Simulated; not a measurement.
# Ge (Fd-3m, 2 atoms in the cell): optical mode 3, moving along [-110] against strain, fitted and tested on a withheld row

System: Ge (Fd-3m, 2 atoms in the cell), 2 Ge in the cell. From the study “Ge (Fd-3m, 2 atoms in the cell): modes against uniaxial strain along [110]”.

Method: DFT r2SCAN, scalar-relativistic, plane waves, PAW; PAW set soft_1. Settings shared by all rows: cutoff 500 eV, 12×12×12 k-mesh, Gaussian occupations, smearing width 0.02 eV. These are harmonic frequencies at zero temperature: anharmonic shifts, linewidths and thermal expansion are left out. The PAW files were made for PBE; the program adapts parts of them to the functional of the run, but their partial waves stay those of PBE, an approximation that was not tested in this session. Only the zone centre was solved, so an instability at another wavevector cannot show here. The k mesh is shifted off Γ, so the gap on the mesh misses a band edge that lies there. The shift also lowers the symmetry that the program can use, which splits degenerate modes slightly; labels are left out.

Optical modes are counted from below at rest and tracked from member to member by their patterns, and modes that stay within 0.3 cm⁻¹ of each other stand once; labels, where given, are those at rest; the edges not held and the atoms are relaxed in each cell; all runs use 12×12×12 k points and Gaussian smearing of 0.02 eV.

The table, with one value held back:

| strain (%) | optical mode 3, moving along [-110] (cm⁻¹) |
| --- | --- |
| -4 | 297.22 |
| -3 | 296.87 |
| -2 | 296.56 |
| -1 | ? |
| 0 | 296.03 |
| 1 | 295.72 |
| 2 | 295.49 |
| 3 | 295.25 |
| 4 | 294.95 |

**Question.** Choose a law, fit it, and give the withheld optical mode 3, moving along [-110] (strain = -1 %).

**Law.** A mode that keeps its pattern shifts smoothly with strain, linearly at first; a cubic holds the slope and its change. In symbols, ω = c0 + c1 x + c2 x² + c3 x³, x in %, with optical mode 3, moving along [-110] in cm⁻¹.

**Fit.** Least squares on 8 rows gives c0 = 296.007, c1 = -0.26202, c2 = 0.0050672 and c3 = -0.0012908.

| strain (%) | computed | fit | computed − fit |
| --- | --- | --- | --- |
| -4 | 297.22 | 297.219 | 0.001 |
| -3 | 296.87 | 296.874 | -0.004 |
| -2 | 296.56 | 296.562 | -0.002 |
| 0 | 296.03 | 296.007 | 0.023 |
| 1 | 295.72 | 295.749 | -0.029 |
| 2 | 295.49 | 295.493 | -0.003 |
| 3 | 295.25 | 295.232 | 0.018 |
| 4 | 294.95 | 294.957 | -0.007 |

At zero strain the mode shifts by -0.262 cm⁻¹, or -0.0885 %, for each percent of strain.

**Prediction.** At strain = -1 % the law predicts 296.275 cm⁻¹. The computed value is 296.27 cm⁻¹, within one unit of its last digit of the prediction. The row lies between fitted rows, so this is an interpolation. The miss is of the size of the rounding of the printed values.

Measured cost of this study's runs, whether or not they are used above (r2SCAN, Ge, 2 atoms, k-mesh 12×12×12, cutoff 500 eV), all on 4 threads of Arm Neoverse V1, shared host:

| run | runs | wall time |
| --- | --- | --- |
| cell relaxation | 10 | 7.8 to 66 s each |
| DFPT phonons | 9 | 47 s to 2.8 min each |

[Hosts, paths, dates, database ids (printed as entryN), source tags and the programs' standing remarks are cut or masked in the printed files.]
